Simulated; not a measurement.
# Pt_Al (+1) in a 80-atom cell of Al2O3 (R-3c), part 2 of 2

One charge state (+1) of a substitutional impurity in Al2O3 (R-3c), run in a cell of 80 host atoms with 1 Al taken out and 1 Pt put in.

Plane-wave PAW DFT, PBEsol; relaxation and single points of a defect supercell at fixed charge in a uniform background.

So far: Set-up; Relaxing the atoms, PBEsol.

## Step 3: Levels and charges at this geometry

Level of this step: plane-wave PAW DFT, PBEsol; single point of a charged defect supercell on the structure relaxed with PBEsol; PAW set soft_1.

The relaxed structure is kept and the sampling changed to a 2×2×2 shifted mesh. This run also reports how far each state near the gap is spread.

The sampling is now a 2×2×2 shifted mesh.

qp1.point/input.yaml reads:

```yaml
crystal:
  checkpoint: "../qp1.relax.run"
  host: checkpoint
total_charge: 1
basis:
  ecutwfc: 420
  xc_grid: 2
hamiltonian:
  xc: pbesol
  pseudopotentials: { kind: paw, paw: { folder: soft_1 }, xc_functional: pbe }
kpoints:
  mp_grid: { grid: [2, 2, 2], shift: [0.5, 0.5, 0.5] }
scf:
  occupations: { method: fermi_dirac, width: 0.01 }
  max_iter: 80
output:
  forces: true
  eigenvalues: true
  charged_corrections:
    epsilon: [3.29, 3.29, 3.26]
    static_epsilon: [9.66, 9.66, 11.75]
    defect_position: [0.426023, 0.426023, 0.426023]
  eigenstates: { localisation: true }
  populations: true
  band_densities: [{ bands: [v1, v1] }, { bands: [c1, c1] }]
  write_density: true
  write_potential: true
  volumetric_format: npy
checkpoint:
  read: "../qp1.relax.run"
  write: "../qp1.point.run"
  compress: false
  write_wavefunctions: false
  write_every: 100000
```

Run with:

```sh
dft run input.yaml --threads 4 --pin off --max-ram 7536MiB --backend cpu --events-out ev --progress --plain --runs-dir out
```

Numbers of over 12 decimals in the logs are rounded to 6 here.

What it wrote:

```text
[...]
Warning: the atoms were moved onto the symmetric positions of the space group found under crystal.symmetry.tolerance 1.0e-5 (fractional; [...]
Warning: checkpoint.read: the run can stay near the saved state's solution: 70 site(s) moved relative to the saved geometry (max |Δs| = 5.558e-6 fractional); [...]
crystal.checkpoint: the structure is that of <dir>, a `relax` run, at its step 5: its result, under pbesol at a charge of 1 e; 80 atoms read, 0 with a starting moment; crystal.structure_sha256 for this input is
[...]
Crystal: 80 atoms, lattice volume = 684.717 Å³
Basis set: ecut = 420 eV, 13355 PW (Γ), exchange–correlation on 144×144×144 points (8 copies of the dense FFT grid, shifted against one another)
Bands: 279, of which v1, the nominal top of the filled ones, is band 199 counted from 1 (198 counted from 0)
Symmetry: 3 space group operations
[...]
k-points: 2 of 8 (time reversal used)
[...]
iter 1 solved again at ethr=2.01e-7 eV; its pass at ethr=3.10e-3 eV (dr2=7.99e-4 eV) is discarded
[...]
SCF iter   6: F=-55694.340315 eV  HF=-55694.340315 eV  |F-HF|=7.13e-10  |Δ(HF+E_count)|=  5.89e-10  Δρ=5.73e-7  dr2=2.22e-9  ethr=6.14e-12  ⟨swp⟩=15.5  Hψ=3806  notcnv=0
SCF 1 converged in 6 iterations: F = -55694.340315 eV  dr2 = 2.22e-9
[...]
SCF converged after 6 iterations
Free energy (F): -55694.340315 eV
[...]
Internal energy: -55694.340315 eV  (E = F + TS)
E sigma→0 (E₀):  -55694.340315 eV
Fermi energy:    9.924618 eV
[...]
--- Forces (eV/Å), atoms counted from 1 ---
  atom   1  Al    -0.00000000    -0.00000000     0.00152463
  atom   2  Pt    -0.00000000     0.00000000    -0.01616139
  [... 15 atoms left out ...]
  atom  18  O      0.00527615     0.00694968    -0.00256213
  [... 1 atom left out ...]
  atom  20  O     -0.00869610     0.01331305     0.01102289
  [... 4 atoms left out ...]
  atom  25  O      0.00338052    -0.00804412    -0.00256213
  atom  26  O      0.01587749     0.00087452     0.01102289
  [... 6 atoms left out ...]
  atom  33  Al     0.00704084     0.00379789     0.00736452
  [... 13 atoms left out ...]
  atom  47  O     -0.00865667     0.00109444    -0.00256213
  [... 1 atom left out ...]
  atom  49  O     -0.00718139    -0.01418757     0.01102289
  [... 3 atoms left out ...]
  atom  53  Al    -0.00680949     0.00419860     0.00736452
  [... 27 atoms left out ...]
  max |Σ_I F_I| component: 5.16e-6 eV/Å
[...]
F Makov-Payne    = n/a  (the rows are of the electrons' constant alone; dft place-levels tells what screens the charge)
[...]
--- Band table (eV) ---
[...]
--- Löwdin populations: 80 sites ---
  site symbol       q [e]
     0     Al      1.7622
     1     Pt     16.4709
  [... 15 atoms left out ...]
    17      O      6.6827
  [... 1 atom left out ...]
    19      O      6.6980
  [... 4 atoms left out ...]
    24      O      6.6827
    25      O      6.6980
  [... 6 atoms left out ...]
    32     Al      1.7634
  [... 13 atoms left out ...]
    46      O      6.6827
  [... 1 atom left out ...]
    48      O      6.6980
  [... 3 atoms left out ...]
    52     Al      1.7634
  [... 27 atoms left out ...]
  spilling = 0.007612 (of n_electrons = 398.000000)
--- Band densities, each state counted as filled ---
  window                                       electrons  max residual (eV)  cut levels
  bands: [v1, v1]                               2.000000             1.1e-9           0
  bands: [c1, c1]                               2.000000             1.1e-5           0
```

Run time: 36 s. Hardware: 4 threads of Arm Neoverse V1, shared host; peak memory 2.2 GiB; 2.3 min of CPU time.

Under PBEsol at a 2×2×2 shifted mesh the largest force component on this structure is 0.02 eV/Å.

States next to the filling edge at the first k-point, on the run's own zero (eigenstates.tsv). The participation number counts the atoms that a state is spread over, of 80; bands count from 0.

```csv
spin,band,energy (eV),occupation,participation,largest share on,share
both,193,7.642,2.00,27.6,O35,0.06
both,194,7.776,2.00,49.0,O36,0.03
both,195,7.801,2.00,45.9,O37,0.04
both,196,8.131,2.00,6.6,Pt2,0.35
both,197,8.156,2.00,6.3,Pt2,0.36
both,198,8.229,2.00,5.1,Pt2,0.41
both,199,11.584,0.00,3.9,Pt2,0.48
both,200,11.596,0.00,3.9,Pt2,0.47
both,201,14.185,0.00,77.9,O18,0.02
both,202,15.665,0.00,75.6,Al1,0.02
both,203,16.699,0.00,60.5,Al1,0.04
```

Under PBEsol at the first k-point of a 2×2×2 shifted mesh, the highest filled state is spread over 5 of 80 atoms, and the lowest empty one, 3.35 eV above it, is spread over 4 of 80 atoms.

Valence electrons by atom (Löwdin), nearest atoms first, with the excess over far atoms of the same element, which can also hold differences between inequivalent host sites (the log counts sites from 0):

```
atom  distance from the centre (Å)  electrons  excess
 Pt2                          0.08     16.471       -
 O20                          1.95      6.698  -0.072
 O26                          1.95      6.698  -0.072
 O49                          1.95      6.698  -0.072
 O25                          2.05      6.683  -0.087
 O18                          2.05      6.683  -0.087
 O47                          2.05      6.683  -0.087
 Al1                          2.77      1.762   0.025
```

Smooth density of the highest filled band in the ac plane at fractional y = 0.426, through the centre, with atoms of Pt and O and Al within 0.45 Å of it.

Ten steps, logarithmic in the rise over the least value, from '_' (0.00 Å⁻³) to '@' (0.64 Å⁻³), each cell a mean:
```
__________________________________________________________
__________________________________________________________
__________________________________________________________
__________________________________________________________
__________________________________________________________
__________..________________....__________________________
__..____..::--....::..________....____________________....
__....__..--++**==--::______....________________________..
__________..==****::::..______..__________________________
____________..--==::______________________________________
________________..::....::::______________________________
________________::++**==****--..__________________________
__________....____--**##@@@@##--__________________________
__________..::::__==##%%%%@@%%++::________________________
____________::::..::##@@@@##**--..________________________
____________..::..__--####++##++::________________________
________________..____..::..--==::________________________
______________________............________________________
______________________..::==--....________________________
________________....____..::--::--::______....____________
______________........__________::::..______....__________
________________..________________....____________________
__________________________________________________________
__________________________________________________________
```
Columns run along a (10.3 Å), rows up along c (10.3 Å). Atoms in or near the plane, at fractional coordinates: Pt at (0.42, 0.42), O at (0.03, 0.22), O at (0.28, 0.12), Al at (0.43, 0.92), O at (0.03, 0.72), O at (0.27, 0.64), Al at (0.92, 0.43), O at (0.53, 0.21), O at (0.78, 0.13), Al at (0.93, 0.93), O at (0.53, 0.72), O at (0.78, 0.63).

Smooth density of the lowest empty band in the ac plane at fractional y = 0.426, through the centre, with atoms of Pt and O and Al within 0.45 Å of it.

Values in Å⁻³, 13 rows by 16 columns, each cell a mean:
```
0.00 0.00 0.00 0.00 0.00 0.00 0.00 0.00 0.00 0.00 0.00 0.00 0.00 0.00 0.00 0.00
0.00 0.00 0.00 0.00 0.00 0.00 0.00 0.00 0.00 0.00 0.00 0.00 0.00 0.00 0.00 0.00
0.00 0.00 0.00 0.01 0.00 0.00 0.00 0.00 0.00 0.00 0.00 0.00 0.00 0.00 0.00 0.00
0.00 0.00 0.00 0.02 0.01 0.00 0.00 0.00 0.00 0.00 0.00 0.00 0.00 0.00 0.00 0.00
0.00 0.00 0.00 0.00 0.05 0.06 0.00 0.00 0.00 0.00 0.00 0.00 0.00 0.00 0.00 0.00
0.00 0.00 0.00 0.00 0.01 0.03 0.02 0.00 0.00 0.00 0.00 0.00 0.00 0.00 0.00 0.00
0.00 0.00 0.00 0.00 0.00 0.11 0.43 0.07 0.00 0.00 0.00 0.00 0.00 0.00 0.00 0.00
0.00 0.00 0.00 0.00 0.01 0.11 0.34 0.34 0.07 0.00 0.00 0.00 0.00 0.00 0.00 0.00
0.00 0.00 0.00 0.00 0.00 0.00 0.06 0.33 0.05 0.00 0.00 0.00 0.00 0.00 0.00 0.00
0.00 0.00 0.00 0.00 0.00 0.00 0.00 0.03 0.04 0.00 0.00 0.00 0.00 0.00 0.00 0.00
0.00 0.00 0.00 0.00 0.00 0.00 0.00 0.01 0.04 0.01 0.00 0.00 0.00 0.00 0.00 0.00
0.00 0.00 0.00 0.00 0.00 0.00 0.00 0.00 0.02 0.01 0.00 0.00 0.00 0.00 0.00 0.00
0.00 0.00 0.00 0.00 0.00 0.00 0.00 0.00 0.00 0.00 0.00 0.00 0.00 0.00 0.00 0.00
```
Columns run along a (10.3 Å), rows up along c (10.3 Å). Atoms in or near the plane, at fractional coordinates: Pt at (0.42, 0.42), O at (0.03, 0.22), O at (0.28, 0.12), Al at (0.43, 0.92), O at (0.03, 0.72), O at (0.27, 0.64), Al at (0.92, 0.43), O at (0.53, 0.21), O at (0.78, 0.13), Al at (0.93, 0.93), O at (0.53, 0.72), O at (0.78, 0.63).

Electrostatic potential energy in the ac plane at fractional y = 0.426, through the centre, with atoms of Pt and O and Al within 0.45 Å of it. With pseudopotentials it is smooth inside the atoms' cores, unlike the true potential.

Ten even steps from '_' (-26 eV) to '@' (14 eV), each cell a mean:
```
%%@@@@@@@@@@@@@@%%**++####++**@@@@@@@@@@@@@@@@%%++**%%**++
++%%@@@@@@@@%%%%%%##++%%@@@@++##@@@@@@@@@@%%%%%%****@@@@##
++##@@@@@@@@%%%%%%%%##++##%%**++%%@@@@@@%%%%##%%%%****%%##
++##%%@@@@%%##****##%%##**++++++%%@@@@@@%%****##%%%%**++++
##%%@@@@@@@@##**++**%%%%%%######%%@@@@@@%%**++++##%%%%%%##
++%%@@@@@@@@%%##**++##%%%%++==##@@@@@@@@@@##**++**##%%##==
__--%%@@@@@@##++++####%%%%==__..**@@@@@@@@##****##%%%%##..
....++%%@@@@**..__==%%@@@@%%--__--##@@@@@@++..::**%%@@@@**
%%**##%%%%@@%%==____**@@@@@@@@****%%%%%%@@##..__::%%@@@@@@
@@@@@@%%%%%%@@%%++--**@@@@@@@@@@@@@@%%%%@@@@##--::##@@@@@@
@@@@@@@@@@@@@@@@%%##**##%%@@@@@@@@@@@@@@@@@@@@%%**##%%@@@@
@@@@@@@@@@@@@@%%##==__..--##@@@@@@@@@@@@@@@@%%##++++++**%%
%%@@@@@@@@@@@@%%##::______..**@@@@@@@@@@@@@@@@##++**%%**++
++%%@@@@@@@@%%%%%%++__________**@@@@@@@@@@%%%%%%****@@@@##
++##@@@@@@@@%%%%%%##==________--%%@@@@@@%%%%%%%%%%****%%##
++##%%@@@@%%######%%%%++..____--##@@@@@@%%##**##%%%%**++++
##%%@@@@@@%%##++++**%%%%##++++**%%@@@@@@%%**++++**%%%%%%##
++%%@@@@@@@@%%**++++##%%%%**==##%%@@@@@@@@%%**++++##%%##==
__--%%@@@@@@%%****####%%%%==__..**@@@@@@@@##******##%%##..
....++%%@@@@##::..==%%@@@@##::__::##@@@@@@++..::**%%@@@@**
%%**##%%%%@@%%==____++@@@@@@%%++==##%%@@@@##..__::%%@@@@@@
@@@@@@%%%%%%@@%%++::==%%@@@@@@@@@@%%%%%%@@@@##--::##@@@@@@
@@@@@@@@@@@@@@@@%%####%%%%@@@@@@@@@@@@@@@@@@@@%%####%%@@@@
@@@@@@@@@@@@@@@@%%**++++**##@@@@@@@@@@@@@@@@@@##++++++**%%
```
Columns run along a (10.3 Å; values clipped at the 3rd and 97th percentile), rows up along c (10.3 Å). Atoms in or near the plane, at fractional coordinates: Pt at (0.42, 0.42), O at (0.03, 0.22), O at (0.28, 0.12), Al at (0.43, 0.92), O at (0.03, 0.72), O at (0.27, 0.64), Al at (0.92, 0.43), O at (0.53, 0.21), O at (0.78, 0.13), Al at (0.93, 0.93), O at (0.53, 0.72), O at (0.78, 0.63).

## Step 4: Results

```yaml
charge: +1
total_moment: none, the run has no spin polarisation
energy_gained_in_the_first_finished_relaxation_of_this_state_as_set_up: 3.06 eV, from the randomly displaced start
largest_displacement_from_the_ideal_sites: 0.11 Å
neighbours_of_pt2: O 1.99, O 1.99, O 1.99, O 2.00, O 2.00, O 2.00 Å
correction_by_place_levels_image_charge_and_alignment_pbesol: 0.59 eV
move_of_pt2_off_its_site: 0.08 Å
highest_filled_state_at_the_first_k_point: spread over 5 of 80 atoms
lowest_empty_state_at_the_first_k_point: 3.35 eV above it, spread over 4 of 80 atoms
```

At charge +1 the cell relaxes by 3.06 eV from its start (a figure that depends in part on that start) in its first finished relaxation; after the last one (PBEsol) atoms stand up to 0.11 Å from the ideal sites; at the first k-point the highest filled state is spread over 5 of 80 atoms and the lowest empty one lies 3.35 eV above it. place-levels (PBEsol) holds charge +1 at 0 μB (lowest) and 2 μB (2.70 eV over the lowest), and puts (+1/0) at 3.23 eV above the valence top, with a gap of 6.04 eV. The energy fell by 3.059 eV from the randomly displaced start; against the sites as typed, Al1 ends farthest off, by 0.11 Å, once the mean shift is taken out. Against a neutral run at the same places, place-levels reads the difference in charge as narrow (1.11 Å where it is widest against the cell, wide from 1.36 Å); the carrier so read can be that of either run. Limits: PBEsol makes the gap too small and tends to spread out bound carriers; spin–orbit coupling, which can matter with heavy atoms, is left out.

[Logs are printed without paths, hosts, clocks, repeated set-up lines and the standing remarks that a program may print on its own settings, such as how far it seeks lower states.]

[Hosts, paths, dates, database ids (printed as entryN), source tags and the programs' standing remarks are cut or masked in the printed files.]

[A defect's name tells the site on which it was built; relaxed atoms can leave that site.]

[For some hosts the program warned that the k-mesh of the response run may be too coarse for force constants and the static dielectric constant; such warnings are not shown here.]
